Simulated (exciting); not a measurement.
**RbNO3: the N K edge from the Bethe–Salpeter equation**

Wanted: the near-edge spectrum and the bound core excitons at the N K edge of RbNO3.

Main program and level: exciting sodium; X-ray absorption, core-level Bethe-Salpeter equation, exchange and statically screened direct term, Tamm-Dancoff, all-electron LAPW+lo PBEsol.

This is a report of a sequence of runs, with most program output left out.

### 1. The structure

The structure is trigonal, space group R3m (No. 160). The conventional cell has a = 5.639 Å, b = 5.639 Å, c = 10.381 Å, α = 90.00°, β = 90.00°, γ = 120.00°. Nearest to Rb lie 9 O at 2.92 to 3.13 Å. Nearest to O lie 1 N at 1.27 Å and 3 Rb at 2.92 to 3.13 Å. N has 3 O at 1.27 Å nearest. Farther neighbours and most contacts between anions are not listed.

Structure file:

```xyz
5
Lattice="2.8197 1.6280 3.4603 -2.8197 1.6280 3.4603 0.0000 -3.2559 3.4603" Properties=species:S:1:pos:R:3 pbc="T T T"
Rb    0.0000    0.0000    5.2432
O     0.0000   -1.9876    3.0996
O     1.7213    0.9938    3.0996
O    -1.7213    0.9938    3.0996
N     0.0000    0.0000   10.0305
```

Differences between curves are given as r.m.s. difference over r.m.s. height.

### 2. Ground state

The species files are the program's own, with muffin-tin radii set in the input.

Input file input.xml:

```
<input>
  <title>RbNO3</title>
  <structure speciespath="." autormt="false" epslat="1.0e-5">
    <crystal>
      <basevect>5.3285054403 3.0764140503 6.5389557084</basevect>
      <basevect>-5.3285054403 3.0764140503 6.5389557084</basevect>
      <basevect>0.0000000000 -6.1528281005 6.5389557084</basevect>
    </crystal>
    <species speciesfile="Rb.xml" rmt="1.764">
      <atom coord="0.5050860000 0.5050860000 0.5050860000"/>
    </species>
    <species speciesfile="O.xml" rmt="1.162">
      <atom coord="0.0951000000 0.0951000000 0.7055580000"/>
      <atom coord="0.7055580000 0.0951000000 0.0951000000"/>
      <atom coord="0.0951000000 0.7055580000 0.0951000000"/>
    </species>
    <species speciesfile="N.xml" rmt="1.162">
      <atom coord="0.9662570000 0.9662570000 0.9662570000"/>
    </species>
  </structure>
  <groundstate do="fromscratch" xctype="GGA_PBE_SOL" ngridk="3 3 3" rgkmax="7" gmaxvr="16" nempty="8" swidth="0.001" maxscl="100" epsengy="1e-5"/>
</input>
```

The run is started by

```
$ OMP_NUM_THREADS=1 mpirun -n 4 exciting
```

Wall time 20 min (4 MPI ranks of Intel Xeon at 2.50GHz (Skylake/Cascade Lake), shared host).

The mesh shows a gap of 3.08 eV. Core levels (Dirac, from the valence top):

```csv
atom,level,energy (eV)
Rb,2s1/2,-1998.5
Rb,2p1/2,-1812.3
Rb,2p3/2,-1751.6
Rb,3s1/2,-290.0
Rb,3p1/2,-223.3
Rb,3p3/2,-214.2
Rb,3d3/2,-97.5
Rb,3d5/2,-95.9
O,1s1/2,-503.7
N,1s1/2,-380.4
```

### 3. A richer basis for the empty states

Each species file gets more local orbitals, built from u and its energy derivative at 0.15 Ha and u at 0.9 Ha.

input.xml is that of step 2.

Input file SPECIES.xml, added lines:

```
<lo l="L">  <!-- L = 0, 1, 2 -->
  <wf matchingOrder="0" trialEnergy="0.1500" searchE="false"/>
  <wf matchingOrder="1" trialEnergy="0.1500" searchE="false"/>
  <wf matchingOrder="0" trialEnergy="0.9000" searchE="false"/>
</lo>
```

The run is started by

```
$ OMP_NUM_THREADS=1 mpirun -n 4 exciting
```

Run time: 18 min. Hardware: 4 MPI ranks.

Against the first ground state the total energy moves by -10 meV an atom and the gap by 0.00 eV.

### 4. Screening, kernels and BSE for N atom 5

The absorber has 3 O at 1.27 Å (trigonal planar, site symmetry 3m).

input.xml: that of step 3 with these lines changed.

```diff
@@ -20,3 +20,20 @@
   </structure>
-  <groundstate do="fromscratch" xctype="GGA_PBE_SOL" ngridk="3 3 3" rgkmax="7" gmaxvr="16" nempty="8" swidth="0.001" maxscl="100" epsengy="1e-5"/>
+  <groundstate do="skip" xctype="GGA_PBE_SOL" ngridk="3 3 3" rgkmax="7" gmaxvr="16" nempty="8" swidth="0.001" maxscl="100" epsengy="1e-5"/>
+  <xs xstype="BSE" ngridk="3 3 3" ngridq="3 3 3" vkloff="0.097 0.273 0.493" rgkmax="7" nempty="42" gqmax="3" lmaxapwwf="5" lmaxemat="2" broad="0.01654" tevout="true">
+    <energywindow intv="13.648 15.265" points="439"/>
+    <screening screentype="full" nempty="67"/>
+    <BSE xas="true" xasspecies="3" xasatom="1" xasedge="K" bsetype="singlet" nstlxas="1 38"/>
+    <qpointset>
+      <qpoint>0 0 0</qpoint>
+    </qpointset>
+    <plan>
+      <doonly task="xsgeneigvec"/>
+      <doonly task="writepmatxs"/>
+      <doonly task="scrgeneigvec"/>
+      <doonly task="scrwritepmat"/>
+      <doonly task="screen"/>
+      <doonly task="scrcoulint"/>
+      <doonly task="exccoulint"/>
+    </plan>
+  </xs>
 </input>
```

Input file input.xml for the last start (plan only):

```
  <plan>
    <doonly task="bse"/>
  </plan>
```

The run is started by

```
$ OMP_NUM_THREADS=1 mpirun -n 4 exciting
$ OMP_NUM_THREADS=4 exciting
```

Run time: 38 min. Hardware: 4 MPI ranks.

Wall time by task: xsgeneigvec 2.7 min, writepmatxs 13 s, scrgeneigvec 2.7 min, scrwritepmat 21 s, screen 7.2 min, scrcoulint 12 min, exccoulint 12 min, bse 34 s.

The N K spectrum of N atom 5 (energy from the Kohn–Sham onset, core level to the lowest empty state found on the meshes used, 383.37 eV; the ground-state mesh sets it, and the shifted mesh has its lowest transition 0.00 eV above it; Im ε scaled to the maximum of the singlet run; cut below the end of the band set):

```csv
E (eV),isotropic,ε ⊥ c,ε ∥ c
-10.5,0.01,0.00,0.03
-10.0,0.01,0.00,0.04
-9.5,0.02,0.00,0.05
-9.0,0.03,0.00,0.09
-8.5,0.06,0.00,0.16
-8.0,0.13,0.00,0.37
-7.5,0.36,0.01,1.07
-7.0,0.38,0.01,1.13
-6.5,0.14,0.01,0.39
-6.0,0.06,0.01,0.17
-5.5,0.04,0.01,0.09
-5.0,0.03,0.01,0.06
-4.5,0.02,0.01,0.04
-4.0,0.02,0.02,0.03
-3.5,0.02,0.02,0.02
-3.0,0.02,0.03,0.02
-2.5,0.03,0.04,0.01
-2.0,0.04,0.05,0.01
-1.5,0.05,0.07,0.01
-1.0,0.09,0.13,0.01
-0.5,0.17,0.25,0.01
0.0,0.42,0.63,0.01
0.5,0.98,1.47,0.01
1.0,0.51,0.76,0.01
1.5,0.23,0.34,0.01
2.0,0.17,0.24,0.01
2.5,0.17,0.24,0.02
3.0,0.17,0.24,0.01
3.5,0.12,0.18,0.01
4.0,0.09,0.14,0.01
4.5,0.07,0.10,0.01
5.0,0.06,0.08,0.01
5.5,0.05,0.07,0.01
6.0,0.04,0.05,0.02
6.5,0.03,0.04,0.02
7.0,0.03,0.03,0.03
7.5,0.03,0.02,0.04
8.0,0.03,0.02,0.04
8.5,0.02,0.02,0.04
9.0,0.03,0.02,0.04
9.5,0.02,0.01,0.04
10.0,0.02,0.02,0.04
10.5,0.03,0.02,0.04
11.0,0.03,0.02,0.04
11.5,0.03,0.02,0.04
12.0,0.02,0.02,0.03
12.5,0.02,0.02,0.03
13.0,0.03,0.03,0.04
13.5,0.03,0.03,0.04
14.0,0.03,0.02,0.03
14.5,0.02,0.02,0.04
15.0,0.02,0.02,0.03
15.5,0.02,0.01,0.03
16.0,0.02,0.01,0.03
16.5,0.02,0.01,0.03
17.0,0.02,0.01,0.03
17.5,0.02,0.02,0.03
18.0,0.02,0.02,0.03
18.5,0.02,0.02,0.03
19.0,0.03,0.02,0.03
19.5,0.03,0.03,0.04
20.0,0.04,0.03,0.04
20.5,0.03,0.03,0.04
21.0,0.03,0.03,0.03
21.5,0.03,0.02,0.03
22.0,0.03,0.02,0.04
```

Maxima (height): -7.3 eV (0.48) and 0.5 eV (1.00).

The Hamiltonian has 2052 rows. The lowest groups of eigenvalues and the brightest ones, on the scale above (the program counts from the shifted mesh's onset, 0.00 eV higher). Core spinors bring spin-forbidden partners, so dark means forbidden by spin or by symmetry, and the shifted mesh splits states that symmetry would keep together:

```csv
energy (eV),states within 10 meV,relative strength
-7.475,1,dark
-7.235,1,0.49
-1.595,1,dark
-1.563,1,dark
-1.224,2,dark
-1.161,2,dark
0.528,2,1.00
0.866,2,0.013
2.535,2,0.012
2.826,2,0.013
2.936,2,0.016
3.110,2,0.015
```

### 5. Independent particles

input.xml: that of step 4 with these lines changed.

```diff
@@ -24,3 +24,3 @@
     <screening screentype="full" nempty="67"/>
-    <BSE xas="true" xasspecies="3" xasatom="1" xasedge="K" bsetype="singlet" nstlxas="1 38"/>
+    <BSE xas="true" xasspecies="3" xasatom="1" xasedge="K" bsetype="IP" nstlxas="1 38"/>
     <qpointset>
@@ -29,9 +29,3 @@
     <plan>
-      <doonly task="xsgeneigvec"/>
-      <doonly task="writepmatxs"/>
-      <doonly task="scrgeneigvec"/>
-      <doonly task="scrwritepmat"/>
-      <doonly task="screen"/>
-      <doonly task="scrcoulint"/>
-      <doonly task="exccoulint"/>
+      <doonly task="bse"/>
     </plan>
```

The run is started by

```
$ OMP_NUM_THREADS=4 exciting
```

The job ended after 4.5 s (4 threads).

Maxima (height): 0.3 eV (0.41) and 10.3 eV (0.55). The spectrum differs from the singlet run by 96 % r.m.s. The highest maximum lies at 10.3 eV (0.55), against 0.5 eV (1.00).

### 6. Exchange alone

input.xml: that of step 5 with these lines changed.

```diff
@@ -24,3 +24,3 @@
     <screening screentype="full" nempty="67"/>
-    <BSE xas="true" xasspecies="3" xasatom="1" xasedge="K" bsetype="IP" nstlxas="1 38"/>
+    <BSE xas="true" xasspecies="3" xasatom="1" xasedge="K" bsetype="RPA" nstlxas="1 38"/>
     <qpointset>
```

The run is started by

```
$ OMP_NUM_THREADS=4 exciting
```

Elapsed: 28 s, on 4 threads.

Maxima (height): 0.5 eV (0.41) and 10.6 eV (0.54). The spectrum differs from the independent-particle run by 22 % r.m.s. Moving the earlier curve by +0.2 eV leaves 6 %. The highest maximum lies at 10.6 eV (0.54), against 10.3 eV (0.55).

### 7. Broadening

Changed against the first singlet run: half width (eV) from 0.45 to 0.11.

input.xml: that of step 6 with these lines changed.

```diff
@@ -21,6 +21,6 @@
   <groundstate do="skip" xctype="GGA_PBE_SOL" ngridk="3 3 3" rgkmax="7" gmaxvr="16" nempty="8" swidth="0.001" maxscl="100" epsengy="1e-5"/>
-  <xs xstype="BSE" ngridk="3 3 3" ngridq="3 3 3" vkloff="0.097 0.273 0.493" rgkmax="7" nempty="42" gqmax="3" lmaxapwwf="5" lmaxemat="2" broad="0.01654" tevout="true">
-    <energywindow intv="13.648 15.265" points="439"/>
+  <xs xstype="BSE" ngridk="3 3 3" ngridq="3 3 3" vkloff="0.097 0.273 0.493" rgkmax="7" nempty="42" gqmax="3" lmaxapwwf="5" lmaxemat="2" broad="0.00404" tevout="true">
+    <energywindow intv="13.648 15.265" points="1199"/>
     <screening screentype="full" nempty="67"/>
-    <BSE xas="true" xasspecies="3" xasatom="1" xasedge="K" bsetype="RPA" nstlxas="1 38"/>
+    <BSE xas="true" xasspecies="3" xasatom="1" xasedge="K" bsetype="singlet" nstlxas="1 38"/>
     <qpointset>
```

The run is started by

```
$ OMP_NUM_THREADS=4 exciting
```

Wall time 20 s (4 threads).

The spectrum differs from the singlet run by 126 % r.m.s. The highest maximum lies at 0.5 eV (3.98), against 0.5 eV (1.00). Only the width of each line changes; the area stays. A table step wider than the lines misses their tops.

```csv
E (eV),first run,this run
-9.0,0.03,0.01
-8.0,0.13,0.04
-7.0,0.38,0.35
-6.0,0.06,0.02
-5.0,0.03,0.01
-4.0,0.02,0.00
-3.0,0.02,0.01
-2.0,0.04,0.01
-1.0,0.09,0.02
0.0,0.42,0.17
1.0,0.51,0.25
2.0,0.17,0.11
3.0,0.17,0.18
4.0,0.09,0.10
5.0,0.06,0.05
6.0,0.04,0.04
7.0,0.03,0.02
8.0,0.03,0.02
9.0,0.03,0.03
10.0,0.02,0.02
11.0,0.03,0.02
12.0,0.02,0.02
13.0,0.03,0.04
14.0,0.03,0.03
15.0,0.02,0.02
16.0,0.02,0.01
17.0,0.02,0.02
18.0,0.02,0.02
19.0,0.03,0.03
20.0,0.04,0.04
21.0,0.03,0.03
22.0,0.03,0.03
```

### 8. From independent particles to the full kernel

```csv
level,curve passes 0.15 (eV),highest maximum (eV),its height
IP,-0.3,10.3,0.55
RPA,-0.1,10.6,0.54
singlet,-7.9,0.5,1.00
```

```csv
E (eV),IP,RPA,singlet
-9.0,0.00,0.00,0.03
-8.0,0.00,0.00,0.13
-7.0,0.00,0.00,0.38
-6.0,0.00,0.00,0.06
-5.0,0.00,0.00,0.03
-4.0,0.01,0.01,0.02
-3.0,0.01,0.01,0.02
-2.0,0.02,0.02,0.04
-1.0,0.05,0.04,0.09
0.0,0.30,0.19,0.42
1.0,0.13,0.20,0.51
2.0,0.03,0.04,0.17
3.0,0.02,0.02,0.17
4.0,0.03,0.03,0.09
5.0,0.04,0.04,0.06
6.0,0.05,0.05,0.04
7.0,0.08,0.07,0.03
8.0,0.11,0.09,0.03
9.0,0.23,0.17,0.03
10.0,0.48,0.38,0.02
11.0,0.35,0.45,0.03
12.0,0.17,0.21,0.02
13.0,0.10,0.12,0.03
14.0,0.06,0.06,0.03
15.0,0.06,0.06,0.02
16.0,0.05,0.06,0.02
17.0,0.05,0.05,0.02
18.0,0.03,0.04,0.02
19.0,0.03,0.03,0.03
20.0,0.03,0.03,0.04
21.0,0.04,0.04,0.03
22.0,0.05,0.05,0.03
```

### 9. Outcome

```
absorber and edge   : N K, atom 5
surroundings        : 3 O at 1.27 Å (trigonal planar, site symmetry 3m)
first bright state  : -7.24 eV from the Kohn–Sham onset, on this mesh
highest maximum     : 0.5 eV
cost of the BSE run : 38 min on 4 MPI ranks of Intel Xeon at 2.50GHz (Skylake/Cascade Lake), shared host; the last task ran on as many threads
```

Is a core exciton bound? Yes on this mesh: the first bright state (over 5 % of the brightest) lies at -7.24 eV from the Kohn–Sham onset; weaker or dark states reach down to -7.48 eV. Changing the half width (eV) from 0.45 to 0.11 alters the spectrum by 126 % r.m.s. Exchange alone changes the independent-particle spectrum by 22 % r.m.s. Binding energies aren't converged on 27 k points, and fine structure above the first lines is partly noise of the mesh. Exchange and the short-range direct term aren't converged in the kernel cutoff. The zero comes from the unshifted 3×3×3 ground-state mesh; it is exact only where the band minimum lies on that mesh. The Kohn–Sham onset, 383 eV, is no photon energy: the scale needs a rigid shift. Bands and screening come from semilocal DFT, whose small gap overscreens. Vibrations and energy-dependent lifetimes are left out. The structure is a Materials Project entry, computed there, and may be a hypothetical form.

[Logs are printed without paths, hosts, clocks, repeated set-up lines and the standing remarks that a program may print on its own settings, such as how far it seeks lower states.]

[Hosts, paths, dates, database ids (printed as entryN), source tags and the programs' standing remarks are cut or masked in the printed files.]
